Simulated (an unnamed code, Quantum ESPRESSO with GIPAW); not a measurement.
# 19F and 45Sc NMR of ScF3, calculated

The task is to compute the NMR parameters of ScF3 site by site.

Calculated with Quantum ESPRESSO with GIPAW 8.0dev (patched build); DFT, PBEsol, plane-wave PAW (pslibrary 1.0.0 recipes), scalar-relativistic, GIPAW; a patched development version of the program.

**1. Set-up**

Symmetry: Pnma, No. 62, orthorhombic system. The conventional cell has a = 5.472 Å, b = 6.966 Å, c = 4.815 Å, α = 90.00°, β = 90.00°, γ = 90.00°. Nearest to Sc lie 8 F at 1.99 to 2.53 Å. Nearest to F lie 3 Sc at 2.08 to 2.53 Å. Nearest to F lie 2 Sc at 1.99 to 2.02 Å. Farther neighbours and most contacts between anions are not listed.

The cell is a computed entry of the Materials Project; it need not be the form that is stable at ambient conditions.

This structure had its atoms relaxed beforehand (DFT, PBEsol, plane-wave PAW (pslibrary 1.0.0 recipes), Quantum ESPRESSO with GIPAW), starting from the database entry, since shieldings follow bond lengths closely.

**2. The SCF step**

GIPAW is a response on top of the ground state, so the wavefunctions come first. Their errors pass straight into the induced current, hence the tight threshold. No empty states are asked for: the response is solved without them. The mesh has a spacing of 0.44 Å⁻¹ at most. The PAW files were made with ld1.x from the pslibrary 1.0.0 recipes, with GIPAW reconstruction switched on (the recipe of F slightly mended, as the packaged one fails to give a sound file).

run_scf.py reads:

```python
from ase import Atoms
from ase.calculators.espresso import Espresso, EspressoProfile

atoms = Atoms(
    ['Sc', 'Sc', 'Sc', 'Sc', 'F', 'F', 'F', 'F', 'F', 'F', 'F', 'F', 'F', 'F', 'F', 'F'],
    cell=[
        [5.47159800, 0.00000000, 0.00000000],
        [0.00000000, 6.96614400, 0.00000000],
        [0.00000000, 0.00000000, 4.81515500],
    ],
    scaled_positions=[
        [0.36771061, 0.25000000, 0.04271684],
        [0.13228939, 0.75000000, 0.54271684],
        [0.86771061, 0.25000000, 0.45728316],
        [0.63228939, 0.75000000, 0.95728316],
        [0.85182335, 0.57563808, 0.68941579],
        [0.64817665, 0.42436192, 0.18941579],
        [0.35182335, 0.92436192, 0.81058421],
        [0.14817665, 0.07563808, 0.31058421],
        [0.43508409, 0.75000000, 0.31195010],
        [0.06491591, 0.25000000, 0.81195010],
        [0.93508409, 0.75000000, 0.18804990],
        [0.56491591, 0.25000000, 0.68804990],
        [0.85182335, 0.92436192, 0.68941579],
        [0.64817665, 0.07563808, 0.18941579],
        [0.35182335, 0.57563808, 0.81058421],
        [0.14817665, 0.42436192, 0.31058421],
    ],
    pbc=True,
)
atoms.calc = Espresso(
    profile=EspressoProfile(command='mpirun -np 4 pw.x -nk 4', pseudo_dir='./'),
    pseudopotentials={
        'Sc': 'Sc.pbesol-spn-kjpaw_psl.1.0.0-gipaw.UPF',
        'F': 'F.pbesol-n-kjpaw_psl.1.0.0-gipaw.UPF',
    },
    input_data={
        'control': {'calculation': 'scf', 'prefix': 'x', 'outdir': './tmp/'},
        'system': {'ecutwfc': 60, 'ecutrho': 410, 'nbnd': 64},
        'electrons': {'conv_thr': 1.0e-10, 'mixing_beta': 0.7, 'electron_maxstep': 100},
    },
    kpts=(3, 3, 3),
    koffset=(1, 1, 1),
)
print('energy', atoms.get_potential_energy(), 'eV')
```

ASE writes espresso.pwi from it and starts pw.x, whose log goes to espresso.pwo.

Launch:

```console
> python run_scf.py
```

Log:

```text
Warning: card &CELL ignored
Warning: card &FCP ignored
Warning: card &RISM ignored

     using ibrav=0 with symmetry is DISCOURAGED, use correct ibrav instead

     bravais-lattice index     =            0
     lattice parameter (alat)  =      10.3398  a.u.
     unit-cell volume          =    1238.5499 (a.u.)^3
     number of atoms/cell      =           16
     number of atomic types    =            2
     number of electrons       =       128.00
     number of Kohn-Sham states=           64
     kinetic-energy cutoff     =      60.0000  Ry
     charge density cutoff     =     410.0000  Ry
     scf convergence threshold =      1.0E-10
     mixing beta               =       0.7000
     number of iterations used =            8  plain     mixing
     Exchange-correlation= SLA-PW-PSX-PSC
                           (   1   4  10   8   0   0   0)
[...]
Sc               11.00    44.95591     Sc( 1.00)
     F                 7.00    18.99840     F ( 1.00)

      8 Sym. Ops., with inversion, found ( 6 have fractional translation)
[...]
number of k points=     8
[...]
Dense  grid:   173789 G-vectors     FFT dimensions: (  72,  90,  60)

     Smooth grid:    77751 G-vectors     FFT dimensions: (  54,  72,  48)

     Check: negative core charge=   -0.000009

     Initial potential from superposition of free atoms

     starting charge     127.9904, renormalised to     128.0000
     Starting wfcs are   88 randomized atomic wfcs

     Self-consistent Calculation

     iteration #  1     ecut=    60.00 Ry     beta= 0.70
     Davidson diagonalization with overlap
     ethr =  1.00E-02,  avg # of iterations =  1.0

     total energy              =   -1327.08408253 Ry
     estimated scf accuracy    <       2.37631912 Ry

     iteration #  2     ecut=    60.00 Ry     beta= 0.70
     Davidson diagonalization with overlap
     ethr =  1.86E-03,  avg # of iterations =  6.5

     total energy              =   -1327.68528301 Ry
     estimated scf accuracy    <       3.58844928 Ry

     iteration #  3     ecut=    60.00 Ry     beta= 0.70
     Davidson diagonalization with overlap
     ethr =  1.86E-03,  avg # of iterations =  2.6

     total energy              =   -1327.93721024 Ry
     estimated scf accuracy    <       0.41836986 Ry

[...]
total energy              =   -1328.41257595 Ry
[...]
iteration # 24     ecut=    60.00 Ry     beta= 0.70
     Davidson diagonalization with overlap
     ethr =  1.42E-12,  avg # of iterations =  5.0

     total energy              =   -1328.41257595 Ry
     estimated scf accuracy    <          7.3E-10 Ry

     iteration # 25     ecut=    60.00 Ry     beta= 0.70
     Davidson diagonalization with overlap
     ethr =  5.74E-13,  avg # of iterations =  6.0

     End of self-consistent calculation
     [one-electron energies left out]

!    total energy              =   -1328.41257595 Ry
     total all-electron energy =     -8499.643323 Ry
     estimated scf accuracy    <          2.6E-11 Ry

     The total energy is the sum of the following terms:
     one-electron contribution =    -367.54395510 Ry
     hartree contribution      =     254.96891775 Ry
     xc contribution           =    -182.81822793 Ry
     ewald contribution        =    -670.01153289 Ry
     one-center paw contrib.   =    -363.00777778 Ry

     convergence has been achieved in  25 iterations
[...]
JOB DONE.
```

It took 2.4 min on 4 MPI ranks of Arm Neoverse V1, shared host; peak memory 1.4 GiB.

It converged in 25 cycles to an estimated accuracy of 3e-11 Ry, on 8 irreducible k-points.

**3. Magnetic response**

The job finds the current that a weak uniform field induces (applied as a long wave, q_gipaw) and the field that this current makes at each nucleus. On atoms with p or d valence electrons much of the paramagnetic part arises close to the nucleus, where the PAW partial waves rebuild the true states. pawproj makes the reconstruction use the PAW data sets' own projectors.

nmr.in reads:

```
&inputgipaw
  job = 'nmr'
  prefix = 'x'
  tmp_dir = './tmp/'
  restart_mode = 'from_scratch'
  verbosity = 'low'
  q_gipaw = 0.01
  spline_ps = .true.
  conv_threshold = 1.0d-11
  use_nmr_macroscopic_shape = .false.
  pawproj(1) = .true.
  pawproj(2) = .true.
/
```

Launch:

```console
> mpirun -np 4 gipaw.x -in nmr.in > nmr.out
```

Log:

```text
[banner, memory and clock lines left out]
[a note of our patched build left out]

     Parallelizing q-star over 1 images

     IMPORTANT: XC functional enforced from input :
     Exchange-correlation= PBESOL
                           (   1   4  10   8   0   0   0)
     Any further DFT definition will be discarded
     Please, verify this is what you really want

     Check: negative core charge=   -0.000009
[...]
alpha_pv=     92.9690 eV

     spline_ps is .false., expect some extrapolation errors

     q-space interpolation up to    72.00 Rydberg

     GIPAW job: nmr
     NMR macroscopic correction: no
[...]
Computing the magnetic susceptibility     isolve=0    ethr=  0.1000E-10
     Starting from scratch
     k-point #    1 of     8      pool #  1    cpu time:       1.7
[...]
End of magnetic susceptibility calculation

     f-sum rule (1st term):
          -114.3279          0.0000          0.0000
             0.0000       -114.5011          0.0000
             0.0000          0.0000       -114.4250

     f-sum rule (2nd term):
            -5.8543          0.0000          0.0000
             0.0000         -5.6838          0.0000
             0.0000          0.0000         -5.7571

     f-sum rule (should be  -120.1418):
          -120.1822          0.0000          0.0000
             0.0000       -120.1849          0.0000
             0.0000          0.0000       -120.1821

[... susceptibilities left out ...]
     Contributions to the NMR chemical shifts: -------------------------------

     Macroscopic shape contribution in ppm:                    0.00
             0.0000          0.0000          0.0000
             0.0000          0.0000          0.0000
             0.0000          0.0000          0.0000

     Core contribution in ppm:

     Atom  1  Sc  pos: (  0.367711  0.318287  0.037592)  core sigma:        1336.06
     Atom  2  Sc  pos: (  0.132289  0.954860  0.477606)  core sigma:        1336.06
     Atom  3  Sc  pos: (  0.867711  0.318287  0.402422)  core sigma:        1336.06
     Atom  4  Sc  pos: (  0.632289  0.954860  0.842435)  core sigma:        1336.06
     Atom  5  F   pos: (  0.851823  0.732871  0.606705)  core sigma:         305.83
     Atom  6  F   pos: (  0.648177  0.540275  0.166691)  core sigma:         305.83
     Atom  7  F   pos: (  0.351823  1.176848  0.713336)  core sigma:         305.83
     Atom  8  F   pos: (  0.148177  0.096298  0.273323)  core sigma:         305.83
     Atom  9  F   pos: (  0.435084  0.954860  0.274525)  core sigma:         305.83
     Atom 10  F   pos: (  0.064916  0.318287  0.714538)  core sigma:         305.83
     Atom 11  F   pos: (  0.935084  0.954860  0.165489)  core sigma:         305.83
     Atom 12  F   pos: (  0.564916  0.318287  0.605503)  core sigma:         305.83
     Atom 13  F   pos: (  0.851823  1.176848  0.606705)  core sigma:         305.83
     Atom 14  F   pos: (  0.648177  0.096298  0.166691)  core sigma:         305.83
     Atom 15  F   pos: (  0.351823  0.732871  0.713336)  core sigma:         305.83
     Atom 16  F   pos: (  0.148177  0.540275  0.273323)  core sigma:         305.83

     Bare contribution in ppm:

     Atom  1  Sc  pos: (  0.367711  0.318287  0.037592)  bare sigma:          20.08
[...]
Atom  2  Sc  pos: (  0.132289  0.954860  0.477606)  bare sigma:          20.08
[...]
Atom  3  Sc  pos: (  0.867711  0.318287  0.402422)  bare sigma:          20.08
[...]
Atom  4  Sc  pos: (  0.632289  0.954860  0.842435)  bare sigma:          20.08
[...]
Atom  5  F   pos: (  0.851823  0.732871  0.606705)  bare sigma:          49.65
[...]
Atom  6  F   pos: (  0.648177  0.540275  0.166691)  bare sigma:          49.65
[...]
Atom  7  F   pos: (  0.351823  1.176848  0.713336)  bare sigma:          49.65
[...]
Atom  8  F   pos: (  0.148177  0.096298  0.273323)  bare sigma:          49.65
[...]
Atom  9  F   pos: (  0.435084  0.954860  0.274525)  bare sigma:          38.07
[...]
Atom 10  F   pos: (  0.064916  0.318287  0.714538)  bare sigma:          38.07
[...]
Atom 11  F   pos: (  0.935084  0.954860  0.165489)  bare sigma:          38.07
[...]
Atom 12  F   pos: (  0.564916  0.318287  0.605503)  bare sigma:          38.07
[...]
Atom 13  F   pos: (  0.851823  1.176848  0.606705)  bare sigma:          49.65
[...]
Atom 14  F   pos: (  0.648177  0.096298  0.166691)  bare sigma:          49.65
[...]
Atom 15  F   pos: (  0.351823  0.732871  0.713336)  bare sigma:          49.65
[...]
Atom 16  F   pos: (  0.148177  0.540275  0.273323)  bare sigma:          49.65
[...]
Diamagnetic contribution in ppm:

     Atom  1  Sc  pos: (  0.367711  0.318287  0.037592)  dia sigma:          -9.54
[...]
Atom  2  Sc  pos: (  0.132289  0.954860  0.477606)  dia sigma:          -9.54
[...]
Atom  3  Sc  pos: (  0.867711  0.318287  0.402422)  dia sigma:          -9.54
[...]
Atom 16  F   pos: (  0.148177  0.540275  0.273323)  para sigma:           8.02
[...]
Paramagnetic US occ-occ contribution in ppm:

     Atom  1  Sc  pos: (  0.367711  0.318287  0.037592)  para_oo sigma:          -5.39
[...]
Atom  2  Sc  pos: (  0.132289  0.954860  0.477606)  para_oo sigma:          -5.39
[...]
Atom  3  Sc  pos: (  0.867711  0.318287  0.402422)  para_oo sigma:          -5.39
[...]
Atom  4  Sc  pos: (  0.632289  0.954860  0.842435)  para_oo sigma:          -5.39
[...]
Atom  5  F   pos: (  0.851823  0.732871  0.606705)  para_oo sigma:           2.75
[...]
Atom  6  F   pos: (  0.648177  0.540275  0.166691)  para_oo sigma:           2.75
[...]
Atom  7  F   pos: (  0.351823  1.176848  0.713336)  para_oo sigma:           2.75
[...]
Atom  8  F   pos: (  0.148177  0.096298  0.273323)  para_oo sigma:           2.75
[...]
Atom  9  F   pos: (  0.435084  0.954860  0.274525)  para_oo sigma:           4.23
[...]
Atom 10  F   pos: (  0.064916  0.318287  0.714538)  para_oo sigma:           4.23
[...]
Atom 11  F   pos: (  0.935084  0.954860  0.165489)  para_oo sigma:           4.23
[...]
Atom 12  F   pos: (  0.564916  0.318287  0.605503)  para_oo sigma:           4.23
[...]
Atom 13  F   pos: (  0.851823  1.176848  0.606705)  para_oo sigma:           2.75
[...]
Atom 14  F   pos: (  0.648177  0.096298  0.166691)  para_oo sigma:           2.75
[...]
Atom 15  F   pos: (  0.351823  0.732871  0.713336)  para_oo sigma:           2.75
[...]
Atom 16  F   pos: (  0.148177  0.540275  0.273323)  para_oo sigma:           2.75
[...]
Paramagnetic US L_R Q_R contribution in ppm:

     Atom  1  Sc  pos: (  0.367711  0.318287  0.037592)  para_lq sigma:        -378.78
[...]
Atom  2  Sc  pos: (  0.132289  0.954860  0.477606)  para_lq sigma:        -378.78
[...]
Atom  3  Sc  pos: (  0.867711  0.318287  0.402422)  para_lq sigma:        -378.78
[...]
Atom  4  Sc  pos: (  0.632289  0.954860  0.842435)  para_lq sigma:        -378.78
[...]
Atom  5  F   pos: (  0.851823  0.732871  0.606705)  para_lq sigma:        -329.59
[...]
Atom  6  F   pos: (  0.648177  0.540275  0.166691)  para_lq sigma:        -329.59
[...]
Atom  7  F   pos: (  0.351823  1.176848  0.713336)  para_lq sigma:        -329.59
[...]
Atom  8  F   pos: (  0.148177  0.096298  0.273323)  para_lq sigma:        -329.59
[...]
Atom  9  F   pos: (  0.435084  0.954860  0.274525)  para_lq sigma:        -329.80
[...]
Atom 10  F   pos: (  0.064916  0.318287  0.714538)  para_lq sigma:        -329.80
[...]
Atom 11  F   pos: (  0.935084  0.954860  0.165489)  para_lq sigma:        -329.80
[...]
Atom 12  F   pos: (  0.564916  0.318287  0.605503)  para_lq sigma:        -329.80
[...]
Atom 13  F   pos: (  0.851823  1.176848  0.606705)  para_lq sigma:        -329.59
[...]
Atom 14  F   pos: (  0.648177  0.096298  0.166691)  para_lq sigma:        -329.59
[...]
Atom 15  F   pos: (  0.351823  0.732871  0.713336)  para_lq sigma:        -329.59
[...]
Atom 16  F   pos: (  0.148177  0.540275  0.273323)  para_lq sigma:        -329.59
[...]
Total NMR chemical shifts in ppm: ---------------------------------------
     (adopting the Simpson convention for anisotropy and asymmetry)-----------

     Atom  1  Sc  pos: (  0.367711  0.318287  0.037592)  Total sigma:         832.52
           886.5572          0.0000          8.8242
             0.0000        762.4510          0.0000
            26.0255         -0.0000        848.5513

     Sc      1    anisotropy:   -105.10    eta:    0.7359
[...]
Atom  2  Sc  pos: (  0.132289  0.954860  0.477606)  Total sigma:         832.52
[... its tensor is left out ...]
     Atom  3  Sc  pos: (  0.867711  0.318287  0.402422)  Total sigma:         832.52
[... its tensor is left out ...]
     Atom  4  Sc  pos: (  0.632289  0.954860  0.842435)  Total sigma:         832.52
[... its tensor is left out ...]
     Atom  5  F   pos: (  0.851823  0.732871  0.606705)  Total sigma:          79.78
            89.3274         27.7009        -49.2717
            23.9273         67.1222          4.6935
           -44.0628          6.6045         82.8907

     F       5    anisotropy:     84.91    eta:    0.8677
[...]
Atom  6  F   pos: (  0.648177  0.540275  0.166691)  Total sigma:          79.78
[... its tensor is left out ...]
     Atom  7  F   pos: (  0.351823  1.176848  0.713336)  Total sigma:          79.78
[... its tensor is left out ...]
     Atom  8  F   pos: (  0.148177  0.096298  0.273323)  Total sigma:          79.78
[... its tensor is left out ...]
     Atom  9  F   pos: (  0.435084  0.954860  0.274525)  Total sigma:          17.37
            75.4741          0.0000       -231.7940
             0.0000       -103.2045         -0.0000
          -216.9610         -0.0000         79.8453

     F       9    anisotropy:    427.01    eta:    0.1529
[...]
Atom 10  F   pos: (  0.064916  0.318287  0.714538)  Total sigma:          17.37
[... its tensor is left out ...]
     Atom 11  F   pos: (  0.935084  0.954860  0.165489)  Total sigma:          17.37
[... its tensor is left out ...]
     Atom 12  F   pos: (  0.564916  0.318287  0.605503)  Total sigma:          17.37
[... its tensor is left out ...]
     Atom 13  F   pos: (  0.851823  1.176848  0.606705)  Total sigma:          79.78
[... its tensor is left out ...]
     Atom 14  F   pos: (  0.648177  0.096298  0.166691)  Total sigma:          79.78
[... its tensor is left out ...]
     Atom 15  F   pos: (  0.351823  0.732871  0.713336)  Total sigma:          79.78
[... its tensor is left out ...]
     Atom 16  F   pos: (  0.148177  0.540275  0.273323)  Total sigma:          79.78
[... its tensor is left out ...]
```

It took 22 min on 4 MPI ranks; peak memory 0.72 GiB.

The f-sum rule is met to 0.043 of 120.1 (0.04 %). Converged shieldings require that this miss be small, but a small miss does not prove them.

From the symmetric part of each tensor, with principal values σ11 ≤ σ22 ≤ σ33: σ_iso is their mean, the span is σ33 − σ11 and the skew 3(σ_iso − σ22)/span. (gipaw.x prints an anisotropy in another convention.)

```csv
site,atom no.,atoms in cell,σ_iso (ppm),span (ppm),skew
Sc,1,4,833,131,-0.21
F(1),5,8,79.8,109.5,0.10
F(2),9,4,17.4,448.8,0.81
```

The macroscopic shape term is switched off. For a spherical sample the valence susceptibility of this run would add about 6 ppm to every site, a rough estimate, since the susceptibility converges slowly and lacks part of the PAW terms. Differences within the crystal don't depend on it, but shieldings of different compounds can't be compared to better than a few ppm without it.

In this run the largest span is that of F(2) (site symmetry m), with principal values -146.7, -103.2 and 302.0 ppm.

How the isotropic values are made up (ppm). The core part is that of the free atom's core; bare is the current of the smooth valence states; the last two are what the PAW spheres add to the diamagnetic and the paramagnetic current:

| site | core | bare | reconstruction, dia | reconstruction, para |
| --- | --- | --- | --- | --- |
| Sc | 1336.1 | 20.1 | -9.5 | -514.1 |
| F(1) | 305.8 | 49.7 | 43.1 | -318.8 |
| F(2) | 305.8 | 38.1 | 43.3 | -369.8 |

[end of part 1 of 2]

[Banner, clock, file and message-heading lines were taken out of the pw.x and gipaw.x logs.]

[Logs are printed without paths, hosts, clocks, repeated set-up lines and the standing remarks that a program may print on its own settings, such as how far it seeks lower states.]

[Hosts, paths, dates, database ids (printed as entryN), source tags and the programs' standing remarks are cut or masked in the printed files.]

[Where no reference line passes its bar on scatter, no shift is given, so a measured shift of this compound may stand uncompared.]
